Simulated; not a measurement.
# ScOF (P2_1/c): the host for defect calculations, part 2 of 3

Aim: the runs on the perfect crystal ScOF (P2_1/c) that a defect calculation needs first.

Plane-wave PAW DFT, PBEsol; single point of the host's primitive cell on a dense mesh (the session's first sound run).

So far: The structure; Primitive cell on a dense mesh; Self-consistent run.

## 4. Defect free supercell relaxed from its symmetric sites

This cell, the one that will hold the defects, is built from the relaxed host. Its coarser k-points can move the atoms a little, so it is relaxed from the symmetric sites, as the reference for the test of stability.

This step: plane-wave PAW DFT, PBEsol; relaxation of the defect-free supercell from its symmetric sites.

pristine.symmetric/input.yaml

```yaml
crystal:
  lattice:
    - [-6.0530123986, 5.1244897808, 5.1408746418]
    - [4.2545133886, -5.1244897808, 5.1297128978]
    - [6.0530123986, 5.1244897808, -5.1408746418]
  atoms:
    - { symbol: Sc, position: [0.3800276225, 0.4898816905, 0.581874652] }
    - { symbol: Sc, position: [0.3800276225, 0.9898816905, 0.081874652] }
    - { symbol: Sc, position: [0.8800276225, 0.4898816905, 0.081874652] }
    - { symbol: Sc, position: [0.8800276225, 0.9898816905, 0.581874652] }
    - { symbol: Sc, position: [0.0919929615, 0.2601183095, 0.140145932] }
    - { symbol: Sc, position: [0.0919929615, 0.7601183095, 0.640145932] }
    - { symbol: Sc, position: [0.5919929615, 0.2601183095, 0.640145932] }
    - { symbol: Sc, position: [0.5919929615, 0.7601183095, 0.140145932] }
    - { symbol: Sc, position: [0.1199723775, 0.0101183095, 0.418125348] }
    - { symbol: Sc, position: [0.1199723775, 0.5101183095, 0.918125348] }
    - { symbol: Sc, position: [0.6199723775, 0.0101183095, 0.918125348] }
    - { symbol: Sc, position: [0.6199723775, 0.5101183095, 0.418125348] }
    - { symbol: Sc, position: [0.4080070385, 0.2398816905, 0.859854068] }
    - { symbol: Sc, position: [0.4080070385, 0.7398816905, 0.359854068] }
    - { symbol: Sc, position: [0.9080070385, 0.2398816905, 0.359854068] }
    - { symbol: Sc, position: [0.9080070385, 0.7398816905, 0.859854068] }
    - { symbol: O, position: [0.3790750909, 0.2778222115, 0.6449537593] }
    - { symbol: O, position: [0.3790750909, 0.7778222115, 0.1449537593] }
    - { symbol: O, position: [0.8790750909, 0.2778222115, 0.1449537593] }
    - { symbol: O, position: [0.8790750909, 0.7778222115, 0.6449537593] }
    - { symbol: O, position: [0.3671315478, 0.4721777885, 0.3512528794] }
    - { symbol: O, position: [0.3671315478, 0.9721777885, 0.8512528794] }
    - { symbol: O, position: [0.8671315478, 0.4721777885, 0.8512528794] }
    - { symbol: O, position: [0.8671315478, 0.9721777885, 0.3512528794] }
    - { symbol: O, position: [0.1209249091, 0.2221777885, 0.3550462407] }
    - { symbol: O, position: [0.1209249091, 0.7221777885, 0.8550462407] }
    - { symbol: O, position: [0.6209249091, 0.2221777885, 0.8550462407] }
    - { symbol: O, position: [0.6209249091, 0.7221777885, 0.3550462407] }
    - { symbol: O, position: [0.1328684522, 0.0278222115, 0.6487471206] }
    - { symbol: O, position: [0.1328684522, 0.5278222115, 0.1487471206] }
    - { symbol: O, position: [0.6328684522, 0.0278222115, 0.1487471206] }
    - { symbol: O, position: [0.6328684522, 0.5278222115, 0.6487471206] }
    - { symbol: F, position: [0.4931610473, 0.3008966403, 0.1349977646] }
    - { symbol: F, position: [0.4931610473, 0.8008966403, 0.6349977646] }
    - { symbol: F, position: [0.9931610473, 0.3008966403, 0.6349977646] }
    - { symbol: F, position: [0.9931610473, 0.8008966403, 0.1349977646] }
    - { symbol: F, position: [0.3341011243, 0.4491033597, 0.942264407] }
    - { symbol: F, position: [0.3341011243, 0.9491033597, 0.442264407] }
    - { symbol: F, position: [0.8341011243, 0.4491033597, 0.442264407] }
    - { symbol: F, position: [0.8341011243, 0.9491033597, 0.942264407] }
    - { symbol: F, position: [0.0068389527, 0.1991033597, 0.8650022354] }
    - { symbol: F, position: [0.0068389527, 0.6991033597, 0.3650022354] }
    - { symbol: F, position: [0.5068389527, 0.1991033597, 0.3650022354] }
    - { symbol: F, position: [0.5068389527, 0.6991033597, 0.8650022354] }
    - { symbol: F, position: [0.1658988757, 0.0508966403, 0.057735593] }
    - { symbol: F, position: [0.1658988757, 0.5508966403, 0.557735593] }
    - { symbol: F, position: [0.6658988757, 0.0508966403, 0.557735593] }
    - { symbol: F, position: [0.6658988757, 0.5508966403, 0.057735593] }
basis:
  ecutwfc: 520
  xc_grid: 2
hamiltonian:
  xc: pbesol
kpoints:
  mp_grid: { grid: [1, 1, 1] }
scf:
  occupations: { method: fermi_dirac, width: 0.01 }
  max_iter: 80
output:
  forces: true
relax:
  f_tol: 0.01
  max_steps: 60
  escape_saddle: false
checkpoint:
  write: "../pristine.symmetric.run"
  compress: false
  write_wavefunctions: false
  write_every: 100000
```

Launch:

```
dft run input.yaml --threads 4 --pin off --max-ram 7536MiB --backend cpu --events-out ev --progress --plain --runs-dir out
```

Numbers of over 12 decimals in the logs are rounded to 6 here.

What it wrote:

```text
[... repeated set-up lines and file paths are left out, and long positions are rounded to six places ...]
[...]
Crystal: 48 atoms, lattice volume = 542.398 Å³
Basis set: ecut = 520 eV, 14615 PW (Γ), exchange–correlation on 144×128×144 points (8 copies of the dense FFT grid, shifted against one another)
Bands: 240, of which v1, the nominal top of the filled ones, is band 192 counted from 1 (191 counted from 0)
Symmetry: 16 space group operations
[...]
k-points: 1
[...]
SCF iter   1: F=—  HF=-55660.543612 eV  |F-HF|=—  |Δ(HF+E_count)|=         —  Δρ=1.64e-2  dr2=1.12e0  ethr=1.77e-3  ⟨swp⟩=5.0  Hψ=855  notcnv=0  defer=20
[...]
SCF iter   7: F=-55660.267024 eV  HF=-55660.267023 eV  |F-HF|=3.55e-7  |Δ(HF+E_count)|=   1.06e-5  Δρ=8.55e-6  dr2=4.89e-7  ethr=6.51e-10  ⟨swp⟩=4.0  Hψ=716  notcnv=0
SCF 1 converged in 7 iterations: F = -55660.267024 eV  dr2 = 4.89e-7
[...]
relax step   1: F+E_penalty+E_count = -55660.26702361 eV  Δ(F+E_penalty+E_count) = +0.000e0 eV  max|allowed force component| = 2.643e-2 eV/Å  Δτ_max = 0.0000 Å  (7 SCF iters, dr2 threshold 2.50e-6 eV, accepted)
[... the SCF cycles and remarks between the steps are left out from here to the last step ...]
relax step   2: F+E_penalty+E_count = -55660.26875429 eV  Δ(F+E_penalty+E_count) = -1.731e-3 eV  max|allowed force component| = 1.458e-2 eV/Å  Δτ_max = 0.0046 Å  (5 SCF iters, accepted)
relax step   3: F+E_penalty+E_count = -55660.27056733 eV  Δ(F+E_penalty+E_count) = -1.813e-3 eV  max|allowed force component| = 1.062e-2 eV/Å  Δτ_max = 0.0105 Å  (6 SCF iters, accepted)
SCF iter   1: F=—  HF=-55660.272494 eV  |F-HF|=—  |Δ(HF+E_count)|=         —  Δρ=1.51e-3  dr2=4.64e-3  ethr=1.22e-5  ⟨swp⟩=3.0  Hψ=423  notcnv=0  defer=39
[...]
SCF iter   6: F=-55660.271443 eV  HF=-55660.271443 eV  |F-HF|=3.19e-8  |Δ(HF+E_count)|=   1.49e-7  Δρ=4.65e-6  dr2=7.46e-8  ethr=2.60e-11  ⟨swp⟩=2.0  Hψ=733  notcnv=0
SCF 4 converged in 6 iterations: F = -55660.271443 eV  dr2 = 7.46e-8
relax step   4: F+E_penalty+E_count = -55660.27144258 eV  Δ(F+E_penalty+E_count) = -8.752e-4 eV  max|allowed force component| = 6.772e-3 eV/Å  Δτ_max = 0.0121 Å  (6 SCF iters, accepted)
SCF converged after 6 iterations
Free energy (F): -55660.271443 eV
[...]
Internal energy: -55660.271443 eV  (E = F + TS)
E sigma→0 (E₀):  -55660.271443 eV
Fermi energy:    9.763173 eV
[...]
--- Forces (eV/Å), atoms counted from 1 ---
  atom   1  Sc     0.00652506    -0.00677183     0.00294421
  atom   2  Sc     0.00652506    -0.00677183     0.00294421
  atom   3  Sc     0.00652506    -0.00677183     0.00294421
  atom   4  Sc     0.00652506    -0.00677183     0.00294421
  atom   5  Sc    -0.00652506    -0.00677183    -0.00294421
  atom   6  Sc    -0.00652506    -0.00677183    -0.00294421
  atom   7  Sc    -0.00652506    -0.00677183    -0.00294421
  atom   8  Sc    -0.00652506    -0.00677183    -0.00294421
  atom   9  Sc    -0.00652506     0.00677183    -0.00294421
  atom  10  Sc    -0.00652506     0.00677183    -0.00294421
  atom  11  Sc    -0.00652506     0.00677183    -0.00294421
  atom  12  Sc    -0.00652506     0.00677183    -0.00294421
  atom  13  Sc     0.00652506     0.00677183     0.00294421
  atom  14  Sc     0.00652506     0.00677183     0.00294421
  atom  15  Sc     0.00652506     0.00677183     0.00294421
  atom  16  Sc     0.00652506     0.00677183     0.00294421
  atom  17  O     -0.00667653     0.00408273    -0.00039428
  atom  18  O     -0.00667653     0.00408273    -0.00039428
  atom  19  O     -0.00667653     0.00408273    -0.00039428
  atom  20  O     -0.00667653     0.00408273    -0.00039428
  atom  21  O      0.00667653     0.00408273     0.00039428
  atom  22  O      0.00667653     0.00408273     0.00039428
  atom  23  O      0.00667653     0.00408273     0.00039428
  atom  24  O      0.00667653     0.00408273     0.00039428
  atom  25  O      0.00667653    -0.00408273     0.00039428
  atom  26  O      0.00667653    -0.00408273     0.00039428
  atom  27  O      0.00667653    -0.00408273     0.00039428
  atom  28  O      0.00667653    -0.00408273     0.00039428
  atom  29  O     -0.00667653    -0.00408273    -0.00039428
  atom  30  O     -0.00667653    -0.00408273    -0.00039428
  atom  31  O     -0.00667653    -0.00408273    -0.00039428
  atom  32  O     -0.00667653    -0.00408273    -0.00039428
  atom  33  F     -0.00516482    -0.00206696    -0.00101457
  atom  34  F     -0.00516482    -0.00206696    -0.00101457
  atom  35  F     -0.00516482    -0.00206696    -0.00101457
  atom  36  F     -0.00516482    -0.00206696    -0.00101457
  atom  37  F      0.00516482    -0.00206696     0.00101457
  atom  38  F      0.00516482    -0.00206696     0.00101457
  atom  39  F      0.00516482    -0.00206696     0.00101457
  atom  40  F      0.00516482    -0.00206696     0.00101457
  atom  41  F      0.00516482     0.00206696     0.00101457
  atom  42  F      0.00516482     0.00206696     0.00101457
  atom  43  F      0.00516482     0.00206696     0.00101457
  atom  44  F      0.00516482     0.00206696     0.00101457
  atom  45  F     -0.00516482     0.00206696    -0.00101457
  atom  46  F     -0.00516482     0.00206696    -0.00101457
  atom  47  F     -0.00516482     0.00206696    -0.00101457
  atom  48  F     -0.00516482     0.00206696    -0.00101457
  max |Σ_I F_I| component: 1.26e-17 eV/Å
--- Relaxed structure (4 steps of the walk, 4 accepted, 0 SCFs on fresh bases) ---
  F+E_penalty+E_count = -55660.27144258 eV   max|allowed force component| = 6.772e-3 eV/Å
  atoms:
    - { symbol: Sc, position: [0.379990, 0.489965, 0.581911] }
    - { symbol: Sc, position: [0.379990, 0.989965, 0.081911] }
    - { symbol: Sc, position: [0.879990, 0.489965, 0.081911] }
    - { symbol: Sc, position: [0.879990, 0.989965, 0.581911] }
    - { symbol: Sc, position: [0.091946, 0.260035, 0.140025] }
    - { symbol: Sc, position: [0.091946, 0.760035, 0.640025] }
    - { symbol: Sc, position: [0.591946, 0.260035, 0.640025] }
    - { symbol: Sc, position: [0.591946, 0.760035, 0.140025] }
    - { symbol: Sc, position: [0.120010, 0.010035, 0.418089] }
    - { symbol: Sc, position: [0.120010, 0.510035, 0.918089] }
    - { symbol: Sc, position: [0.620010, 0.010035, 0.918089] }
    - { symbol: Sc, position: [0.620010, 0.510035, 0.418089] }
    - { symbol: Sc, position: [0.408054, 0.239965, 0.859975] }
    - { symbol: Sc, position: [0.408054, 0.739965, 0.359975] }
    - { symbol: Sc, position: [0.908054, 0.239965, 0.359975] }
    - { symbol: Sc, position: [0.908054, 0.739965, 0.859975] }
    - { symbol: O, position: [0.379261, 0.278360, 0.645346] }
    - { symbol: O, position: [0.379261, 0.778360, 0.145346] }
    - { symbol: O, position: [0.879261, 0.278360, 0.145346] }
    - { symbol: O, position: [0.879261, 0.778360, 0.645346] }
    - { symbol: O, position: [0.366986, 0.471640, 0.350901] }
    - { symbol: O, position: [0.366986, 0.971640, 0.850901] }
    - { symbol: O, position: [0.866986, 0.471640, 0.850901] }
    - { symbol: O, position: [0.866986, 0.971640, 0.350901] }
    - { symbol: O, position: [0.120739, 0.221640, 0.354654] }
    - { symbol: O, position: [0.120739, 0.721640, 0.854654] }
    - { symbol: O, position: [0.620739, 0.221640, 0.854654] }
    - { symbol: O, position: [0.620739, 0.721640, 0.354654] }
    - { symbol: O, position: [0.133014, 0.028360, 0.649099] }
    - { symbol: O, position: [0.133014, 0.528360, 0.149099] }
    - { symbol: O, position: [0.633014, 0.028360, 0.149099] }
    - { symbol: O, position: [0.633014, 0.528360, 0.649099] }
    - { symbol: F, position: [0.489676, 0.299679, 0.133903] }
    - { symbol: F, position: [0.489676, 0.799679, 0.633903] }
    - { symbol: F, position: [0.989676, 0.299679, 0.633903] }
    - { symbol: F, position: [0.989676, 0.799679, 0.133903] }
    - { symbol: F, position: [0.334224, 0.450321, 0.939997] }
    - { symbol: F, position: [0.334224, 0.950321, 0.439997] }
    - { symbol: F, position: [0.834224, 0.450321, 0.439997] }
    - { symbol: F, position: [0.834224, 0.950321, 0.939997] }
    - { symbol: F, position: [0.010324, 0.200321, 0.866097] }
    - { symbol: F, position: [0.010324, 0.700321, 0.366097] }
    - { symbol: F, position: [0.510324, 0.200321, 0.366097] }
    - { symbol: F, position: [0.510324, 0.700321, 0.866097] }
    - { symbol: F, position: [0.165776, 0.049679, 0.060003] }
    - { symbol: F, position: [0.165776, 0.549679, 0.560003] }
    - { symbol: F, position: [0.665776, 0.049679, 0.560003] }
    - { symbol: F, position: [0.665776, 0.549679, 0.060003] }
```

Wall time 14 s (4 threads of AMD EPYC 7R43, shared host); peak memory 0.96 GiB.

Relaxation path:

```
step  energy less that of the first step (eV)  largest force component (eV/Å)
   1                                   0.0000                          0.0264
   2                                  -0.0017                          0.0146
   3                                  -0.0035                          0.0106
   4                                  -0.0044                          0.0068
```

Forces are held to the 16 operations that the run works with; a distortion that breaks them can't arise in this run.

The atoms that moved most (Å):

```
atom      dx      dy      dz  length
 F34   0.009  -0.017  -0.019   0.027
 F36   0.009  -0.017  -0.019   0.027
 F37  -0.009  -0.017   0.019   0.027
 F38  -0.009  -0.017   0.019   0.027
 F42  -0.009   0.017   0.019   0.027
 F43  -0.009   0.017   0.019   0.027
 F45   0.009   0.017  -0.019   0.027
 F33   0.009  -0.017  -0.019   0.027
```

(Continued in part 3 of 3.)

[Logs are printed without paths, hosts, clocks, repeated set-up lines and the standing remarks that a program may print on its own settings, such as how far it seeks lower states.]

[Hosts, paths, dates, database ids (printed as entryN), source tags and the programs' standing remarks are cut or masked in the printed files.]

[Runs of the host that timed out are not shown.]

[For some hosts the program warned that the k-mesh of the response run may be too coarse for force constants and the static dielectric constant; such warnings are not always shown.]
